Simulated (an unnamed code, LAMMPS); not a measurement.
**An extra electron or hole in a frame of liquid 1,3,5-triphenylbenzene from 473 K (84 atoms)**

Does an extra electron or hole in a frame of liquid 1,3,5-triphenylbenzene from 473 K (84 atoms) stay spread out, or do the atoms trap it?

Calculated with the unnamed code; Kohn-Sham DFT, RPBE+D4, PAW (set soft_2), plane waves.

### 1. The starting structure

The cell holds 84 atoms: 48 C and 36 H. Cell: a = 9.960 Å, b = 9.960 Å, c = 9.960 Å, α = 90.0°, β = 90.0°, γ = 90.0°. 2 1,3,5-triphenylbenzene placed at random, at 1.03 g/cm³; overlaps pushed apart, then 10 ps at 573 K with MMFF94 bonds, angles, torsions, charges and radii (Halgren, J. Comput. Chem. 17, 490 (1996)) in harmonic and 12-6 forms. Snapshot after 20 ps at 473 K and fixed volume.

Limits known from the start: The network of contacts between molecules at the start is that of the classical potential that made the cell, and needn't be the one that DFT or experiment would give. The Brillouin zone is sampled at Γ only, in a cell whose shortest periodic width is 10 Å. The liquid is relaxed first, so the results are those of a frozen frame at zero temperature.

### 2. Single point at the start

The forces at the start show how far the geometry lies from a minimum of this functional.

File input.yaml:

```yaml
crystal:
  lattice:
    - [9.95972, 0.0, 0.0]
    - [0.0, 9.95972, 0.0]
    - [0.0, 0.0, 9.95972]
  atoms:
    - { symbol: C, position: [0.20829, 0.8291, 0.92958] }
    - { symbol: C, position: [0.29055, 0.92548, 0.86408] }
    - { symbol: C, position: [0.28264, 0.06328, 0.88416] }
    - { symbol: C, position: [0.16477, 0.11378, 0.95837] }
    - { symbol: C, position: [0.08547, 0.0254, 0.02163] }
    - { symbol: C, position: [0.11055, 0.88619, 0.01294] }
    - { symbol: C, position: [0.01403, 0.8012, 0.08872] }
    - { symbol: C, position: [0.98733, 0.82188, 0.23244] }
    - { symbol: C, position: [0.89786, 0.7427, 0.30486] }
    - { symbol: C, position: [0.88129, 0.75509, 0.44746] }
    - { symbol: C, position: [0.99594, 0.72871, 0.52334] }
    - { symbol: C, position: [0.98942, 0.76797, 0.65385] }
    - { symbol: C, position: [0.8735, 0.84103, 0.7098] }
    - { symbol: C, position: [0.75651, 0.85648, 0.62958] }
    - { symbol: C, position: [0.76773, 0.81833, 0.49489] }
    - { symbol: C, position: [0.86131, 0.62793, 0.22083] }
    - { symbol: C, position: [0.8842, 0.59788, 0.08424] }
    - { symbol: C, position: [0.84259, 0.48238, 0.00149] }
    - { symbol: C, position: [0.90725, 0.43083, 0.88146] }
    - { symbol: C, position: [0.85627, 0.31194, 0.82718] }
    - { symbol: C, position: [0.74871, 0.24676, 0.88281] }
    - { symbol: C, position: [0.67378, 0.30396, 0.98549] }
    - { symbol: C, position: [0.72982, 0.41001, 0.05118] }
    - { symbol: C, position: [0.96126, 0.69345, 0.02694] }
    - { symbol: H, position: [0.23225, 0.72528, 0.93218] }
    - { symbol: H, position: [0.37757, 0.8823, 0.81396] }
    - { symbol: H, position: [0.3417, 0.13425, 0.8257] }
    - { symbol: H, position: [0.14175, 0.22222, 0.96909] }
    - { symbol: H, position: [0.01024, 0.06592, 0.084] }
    - { symbol: H, position: [0.02365, 0.90674, 0.29451] }
    - { symbol: H, position: [0.09001, 0.69429, 0.48407] }
    - { symbol: H, position: [0.07202, 0.75631, 0.71434] }
    - { symbol: H, position: [0.87173, 0.86244, 0.81286] }
    - { symbol: H, position: [0.67123, 0.91254, 0.66626] }
    - { symbol: H, position: [0.68188, 0.84553, 0.43884] }
    - { symbol: H, position: [0.81515, 0.5455, 0.28568] }
    - { symbol: H, position: [0.99824, 0.46859, 0.85295] }
    - { symbol: H, position: [0.91256, 0.26591, 0.74687] }
    - { symbol: H, position: [0.72159, 0.14884, 0.84782] }
    - { symbol: H, position: [0.59705, 0.25636, 0.02853] }
    - { symbol: H, position: [0.65903, 0.44476, 0.12778] }
    - { symbol: H, position: [0.96823, 0.68566, 0.92001] }
    - { symbol: C, position: [0.66952, 0.95577, 0.14107] }
    - { symbol: C, position: [0.61703, 0.8411, 0.07375] }
    - { symbol: C, position: [0.48943, 0.79505, 0.08612] }
    - { symbol: C, position: [0.41269, 0.87113, 0.1759] }
    - { symbol: C, position: [0.45912, 0.98637, 0.23693] }
    - { symbol: C, position: [0.58572, 0.03464, 0.21902] }
    - { symbol: C, position: [0.64238, 0.15157, 0.28993] }
    - { symbol: C, position: [0.76602, 0.14139, 0.35077] }
    - { symbol: C, position: [0.81897, 0.24072, 0.42509] }
    - { symbol: C, position: [0.96126, 0.21968, 0.47729] }
    - { symbol: C, position: [0.02159, 0.10707, 0.52217] }
    - { symbol: C, position: [0.154, 0.10684, 0.57372] }
    - { symbol: C, position: [0.23308, 0.21988, 0.56503] }
    - { symbol: C, position: [0.17796, 0.32665, 0.50111] }
    - { symbol: C, position: [0.04508, 0.3298, 0.46806] }
    - { symbol: C, position: [0.74678, 0.35612, 0.45108] }
    - { symbol: C, position: [0.6088, 0.37082, 0.39688] }
    - { symbol: C, position: [0.52047, 0.46798, 0.45404] }
    - { symbol: C, position: [0.43988, 0.55841, 0.38802] }
    - { symbol: C, position: [0.38221, 0.66494, 0.46889] }
    - { symbol: C, position: [0.38642, 0.67323, 0.60593] }
    - { symbol: C, position: [0.44234, 0.56319, 0.66826] }
    - { symbol: C, position: [0.50707, 0.46556, 0.59616] }
    - { symbol: C, position: [0.55811, 0.25858, 0.32176] }
    - { symbol: H, position: [0.77675, 0.96237, 0.13788] }
    - { symbol: H, position: [0.68605, 0.77869, 0.02693] }
    - { symbol: H, position: [0.46258, 0.69268, 0.04652] }
    - { symbol: H, position: [0.31493, 0.8319, 0.18869] }
    - { symbol: H, position: [0.40629, 0.02834, 0.31378] }
    - { symbol: H, position: [0.82988, 0.04845, 0.33979] }
    - { symbol: H, position: [0.96833, 0.00837, 0.51661] }
    - { symbol: H, position: [0.20006, 0.02279, 0.59619] }
    - { symbol: H, position: [0.33883, 0.20879, 0.58894] }
    - { symbol: H, position: [0.23307, 0.40491, 0.47353] }
    - { symbol: H, position: [0.01612, 0.41273, 0.40005] }
    - { symbol: H, position: [0.78684, 0.43465, 0.49471] }
    - { symbol: H, position: [0.43349, 0.55134, 0.27681] }
    - { symbol: H, position: [0.31957, 0.7413, 0.41718] }
    - { symbol: H, position: [0.34011, 0.75021, 0.66337] }
    - { symbol: H, position: [0.44246, 0.56479, 0.77314] }
    - { symbol: H, position: [0.55979, 0.39019, 0.65497] }
    - { symbol: H, position: [0.45978, 0.26236, 0.28182] }
kpoints:
  mp_grid: { grid: [1, 1, 1] }
hamiltonian:
  xc: rpbe
  dispersion: d4
scf:
  occupations: { method: fixed }
output:
  forces: true
```

Run with:

```bash
$ dft run input.yaml --threads 4 --pin off --max-ram 12288MiB --backend cpu --events-out ev --progress --plain --runs-dir out
```

Numbers of over 12 decimals in the logs are rounded to 6 here.

Output:

```text
[...]
Pseudopotentials: kind: paw
Pseudopotential: C, paw, valence charge 4, recommended cutoff 420 eV (normal), C.paw
Pseudopotential: H, paw, valence charge 1, recommended cutoff 420 eV (normal), H.paw
[...]
Crystal: 84 atoms, lattice volume = 987.965 Å³
Basis set: ecut = 420 eV, 19309 PW (Γ), exchange–correlation on 144×144×144 points (8 copies of the dense FFT grid, shifted against one another)
Bands: 198, of which v1, the nominal top of the filled ones, is band 114 counted from 1 (113 counted from 0)
Symmetry: 1 space group operations
Space group: P1 (ITA 1), of the structure as read, at distance tolerance 1.0e-4 Å
k-points: 1
[...]
Initial density: superposition of atomic densities (neutral atoms: chi_scale 0, normalization atom), corrected by the library's trained network
Initial wavefunctions: pseudopotential atomic-orbital guess
[...]
SCF iter   1: F=—  HF=-12693.147388 eV  |F-HF|=—  |Δ(HF+E_count)|=         —  Δρ=4.61e-3  dr2=1.94e-1  ethr=1.77e-3  ⟨swp⟩=5.0  Hψ=637  notcnv=0  defer=81
preconditioner: auto → Resta (q_TF=auto, 2.137 Å⁻¹)  ε∞=2.4  [insulator: Δε(μ)=3.179 eV  Ē_g=15.171 eV  n_scr=170 (ndim 8)  ℏωp=17.8 eV  f_vac=0.268  ε∞_Penn≈2.4]
SCF iter   2: F=—  HF=-12693.137766 eV  |F-HF|=—  |Δ(HF+E_count)|=   9.62e-3  Δρ=2.47e-3  dr2=5.04e-2  ethr=8.50e-5  ⟨swp⟩=3.0  Hψ=298  notcnv=0  defer=82
SCF iter   3: F=—  HF=-12693.141344 eV  |F-HF|=—  |Δ(HF+E_count)|=   3.58e-3  Δρ=8.88e-4  dr2=1.03e-2  ethr=2.21e-5  ⟨swp⟩=3.0  Hψ=195  notcnv=0  defer=28
automatic band count: iteration 3 solves 144 bands in place of 198: the levels show a gap, and the empty bands left out lie too high to hold charge; the band table lists the bands solved (type scf.n_extra_bands for more)
SCF iter   4: F=—  HF=-12693.138141 eV  |F-HF|=—  |Δ(HF+E_count)|=   3.20e-3  Δρ=2.31e-4  dr2=6.35e-4  ethr=4.51e-6  ⟨swp⟩=3.0  Hψ=227  notcnv=0  defer=28
SCF iter   5: F=—  HF=-12693.137462 eV  |F-HF|=—  |Δ(HF+E_count)|=   6.79e-4  Δρ=8.98e-5  dr2=1.22e-4  ethr=2.79e-7  ⟨swp⟩=2.0  Hψ=211  notcnv=0  defer=28
SCF iter   6: F=—  HF=-12693.137284 eV  |F-HF|=—  |Δ(HF+E_count)|=   1.78e-4  Δρ=3.36e-5  dr2=1.96e-5  ethr=5.34e-8  ⟨swp⟩=2.0  Hψ=233  notcnv=0  defer=28
SCF iter   7: F=—  HF=-12693.138134 eV  |F-HF|=—  |Δ(HF+E_count)|=   8.50e-4  Δρ=1.23e-5  dr2=2.55e-6  ethr=8.61e-9  ⟨swp⟩=2.0  Hψ=247  notcnv=0  defer=27
SCF iter   8: F=—  HF=-12693.138131 eV  |F-HF|=—  |Δ(HF+E_count)|=   2.59e-6  Δρ=4.60e-6  dr2=3.78e-7  ethr=1.12e-9  ⟨swp⟩=2.0  Hψ=207  notcnv=0  defer=27
SCF iter   9: F=-12693.138131 eV  HF=-12693.138131 eV  |F-HF|=9.21e-8  |Δ(HF+E_count)|=   3.24e-7  Δρ=1.73e-6  dr2=5.41e-8  ethr=4.39e-11  ⟨swp⟩=5.0  Hψ=509  notcnv=0
SCF 1 converged in 9 iterations: F = -12693.138131 eV  dr2 = 5.41e-8
[...]
SCF converged after 9 iterations
Free energy (F): -12693.138131 eV
Harris-Foulkes:  -12693.138131 eV  (|F-HF|=9.21e-8)
Internal energy: -12693.138131 eV  (E = F + TS)
E sigma→0 (E₀):  -12693.138131 eV
Fermi energy:    -0.086256 eV
--- Per-component energies (eV) ---
[...]
Σ components = -12693.138131   (vs F -12693.138131, Δ=0.00e0)
--- Forces (eV/Å), atoms counted from 1 ---
  atom   1  C     -0.25841638     3.04754690     0.44368420
  atom   2  C      1.00699294    -0.94262002     0.46120368
  atom   3  C     -2.70127098     0.68582533     0.16909054
  atom   4  C      3.00929588     1.20583440    -1.69002363
[...]
atom  84  H     -1.15068670     0.01447277    -0.30759399
  max |Σ_I F_I| component: 4.22e-5 eV/Å
```

Run time: 12 s. Hardware: 4 threads of Intel Xeon at 2.80GHz (Skylake/Cascade Lake), shared host; peak memory 0.91 GiB.

In the SCF lines HF is the Harris–Foulkes energy and dr2 the Hartree energy of the density residual, in eV; the loop may stop once dr2 is under the threshold and the program's other checks hold. Hψ counts applications of the Hamiltonian.

The r.m.s. force at the start is 1.4 eV/Å.

### 3. Relaxation

The atoms are relaxed in the fixed cell, aiming at the force tolerance of the input.

File input.yaml:

```yaml
crystal:
  lattice:
    - [9.95972, 0.0, 0.0]
    - [0.0, 9.95972, 0.0]
    - [0.0, 0.0, 9.95972]
  atoms:
    [... the 84 atom lines of step 2 ...]
kpoints:
  mp_grid: { grid: [1, 1, 1] }
hamiltonian:
  xc: rpbe
  dispersion: d4
scf:
  occupations: { method: fixed }
output:
  forces: true
relax:
  f_tol: 0.06
  max_steps: 150
```

Output:

```text
[...]
Crystal: 84 atoms, lattice volume = 987.965 Å³
Basis set: ecut = 420 eV, 19309 PW (Γ), exchange–correlation on 144×144×144 points (8 copies of the dense FFT grid, shifted against one another)
Bands: 198, of which v1, the nominal top of the filled ones, is band 114 counted from 1 (113 counted from 0)
Symmetry: 1 space group operations
[...]
k-points: 1
[...]
SCF iter   1: F=—  HF=-12693.147388 eV  |F-HF|=—  |Δ(HF+E_count)|=         —  Δρ=4.61e-3  dr2=1.94e-1  ethr=1.77e-3  ⟨swp⟩=5.0  Hψ=637  notcnv=0  defer=81
[...]
SCF iter   7: F=-12693.138129 eV  HF=-12693.138134 eV  |F-HF|=4.55e-6  |Δ(HF+E_count)|=   1.95e-5  Δρ=1.23e-5  dr2=2.54e-6  ethr=8.57e-9  ⟨swp⟩=4.0  Hψ=377  notcnv=0
SCF 1 converged in 7 iterations: F = -12693.138129 eV  dr2 = 2.54e-6
[...]
relax step   1: F+E_penalty+E_count = -12693.13812911 eV  Δ(F+E_penalty+E_count) = +0.000e0 eV  max|allowed force component| = 5.139e0 eV/Å  Δτ_max = 0.0000 Å  (7 SCF iters, dr2 threshold 9.00e-5 eV, accepted)
[... from here on, the SCF cycles and remarks between the steps are left out ...]
relax step   2: F+E_penalty+E_count = -12698.36362434 eV  Δ(F+E_penalty+E_count) = -5.225e0 eV  max|allowed force component| = 2.363e0 eV/Å  Δτ_max = 0.1948 Å  (6 SCF iters, dr2 threshold 1.00e-4 eV, accepted)
relax step   3: F+E_penalty+E_count = -12699.27786231 eV  Δ(F+E_penalty+E_count) = -9.142e-1 eV  max|allowed force component| = 6.422e-1 eV/Å  Δτ_max = 0.1920 Å  (6 SCF iters, dr2 threshold 1.00e-4 eV, accepted)
relax step   4: F+E_penalty+E_count = -12699.48655879 eV  Δ(F+E_penalty+E_count) = -2.087e-1 eV  max|allowed force component| = 1.636e-1 eV/Å  Δτ_max = 0.2000 Å  (6 SCF iters, dr2 threshold 3.05e-5 eV, accepted)
relax step   5: F+E_penalty+E_count = -12699.55104120 eV  Δ(F+E_penalty+E_count) = -6.448e-2 eV  max|allowed force component| = 1.064e-1 eV/Å  Δτ_max = 0.1945 Å  (9 SCF iters, accepted)
relax step   6: F+E_penalty+E_count = -12699.58726042 eV  Δ(F+E_penalty+E_count) = -3.622e-2 eV  max|allowed force component| = 1.657e-1 eV/Å  Δτ_max = 0.1951 Å  (9 SCF iters, accepted)
relax step   7: F+E_penalty+E_count = -12699.61551576 eV  Δ(F+E_penalty+E_count) = -2.826e-2 eV  max|allowed force component| = 1.716e-1 eV/Å  Δτ_max = 0.1951 Å  (6 SCF iters, dr2 threshold 1.16e-5 eV, accepted)
relax step   8: F+E_penalty+E_count = -12699.63039848 eV  Δ(F+E_penalty+E_count) = -1.488e-2 eV  max|allowed force component| = 1.916e-1 eV/Å  Δτ_max = 0.1950 Å  (6 SCF iters, dr2 threshold 2.94e-5 eV, accepted)
relax step   9: F+E_penalty+E_count = -12699.64455029 eV  Δ(F+E_penalty+E_count) = -1.415e-2 eV  max|allowed force component| = 1.226e-1 eV/Å  Δτ_max = 0.0861 Å  (5 SCF iters, dr2 threshold 3.67e-5 eV, accepted)
relax step  10: F+E_penalty+E_count = -12699.65410044 eV  Δ(F+E_penalty+E_count) = -9.550e-3 eV  max|allowed force component| = 2.690e-2 eV/Å  Δτ_max = 0.1181 Å  (6 SCF iters, dr2 threshold 6.16e-6 eV, accepted)
relax step  11: F+E_penalty+E_count = -12699.65410170 eV  Δ(F+E_penalty+E_count) = -1.254e-6 eV  max|allowed force component| = 2.701e-2 eV/Å  Δτ_max = 0.0000 Å  (4 SCF iters, accepted)
relax step  12: F+E_penalty+E_count = -12699.65882706 eV  Δ(F+E_penalty+E_count) = -4.725e-3 eV  max|allowed force component| = 3.406e-2 eV/Å  Δτ_max = 0.1299 Å  (8 SCF iters, accepted)
relax step  13: F+E_penalty+E_count = -12699.66069532 eV  Δ(F+E_penalty+E_count) = -1.868e-3 eV  max|allowed force component| = 7.367e-2 eV/Å  Δτ_max = 0.1409 Å  (8 SCF iters, accepted)
relax step  14: F+E_penalty+E_count = -12699.66242032 eV  Δ(F+E_penalty+E_count) = -1.725e-3 eV  max|allowed force component| = 3.456e-2 eV/Å  Δτ_max = 0.0190 Å  (5 SCF iters, dr2 threshold 5.43e-6 eV, accepted)
relax step  15: F+E_penalty+E_count = -12699.66242077 eV  Δ(F+E_penalty+E_count) = -4.464e-7 eV  max|allowed force component| = 3.434e-2 eV/Å  Δτ_max = 0.0000 Å  (3 SCF iters, accepted)
SCF converged after 3 iterations
Free energy (F): -12699.662421 eV
[...]
Internal energy: -12699.662421 eV  (E = F + TS)
E sigma→0 (E₀):  -12699.662421 eV
Fermi energy:    -0.215448 eV
[...]
Σ components = -12699.662421   (vs F -12699.662421, Δ=0.00e0)
--- Forces (eV/Å), atoms counted from 1 ---
  atom   1  C     -0.00206114     0.00153058    -0.00288038
  atom   2  C     -0.00237335     0.00018287     0.00424358
  atom   3  C      0.00037281     0.00000169    -0.00420524
  atom   4  C      0.00276167    -0.00268832     0.00157999
[...]
atom  84  H      0.00005129    -0.00342031    -0.00015753
  max |Σ_I F_I| component: 4.64e-5 eV/Å
--- Relaxed structure (15 steps of the walk, 15 accepted, 0 SCFs on fresh bases) ---
  F+E_penalty+E_count = -12699.66242077 eV   max|allowed force component| = 3.434e-2 eV/Å
  atoms:
    - { symbol: C, position: [0.213617, 0.841295, 0.905464] }
    - { symbol: C, position: [0.301346, 0.934297, 0.847857] }
    - { symbol: C, position: [0.291903, 0.070403, 0.880652] }
    - { symbol: C, position: [0.192966, 0.113190, 0.970455] }
[...]
- { symbol: H, position: [0.461844, 0.262158, 0.331029] }
```

It took 2.7 min on 4 threads; peak memory 0.91 GiB; 9.4 min of CPU time.

The relaxation converged after 15 steps, 6.52 eV below its start, with a largest force component of 0.034 eV/Å.

(Continued in part 2 of 4.)

[Logs are printed without paths, hosts, clocks, repeated set-up lines and the standing remarks that a program may print on its own settings, such as how far it seeks lower states.]

[Hosts, paths, dates, database ids (printed as entryN), source tags and the programs' standing remarks are cut or masked in the printed files.]

[The MMFF94 radii named for the starting cell were scaled by 0.96; in molecules described by MMFF94, hydrogen bound to N, O or S took a small fixed 12-6 site in their place.]
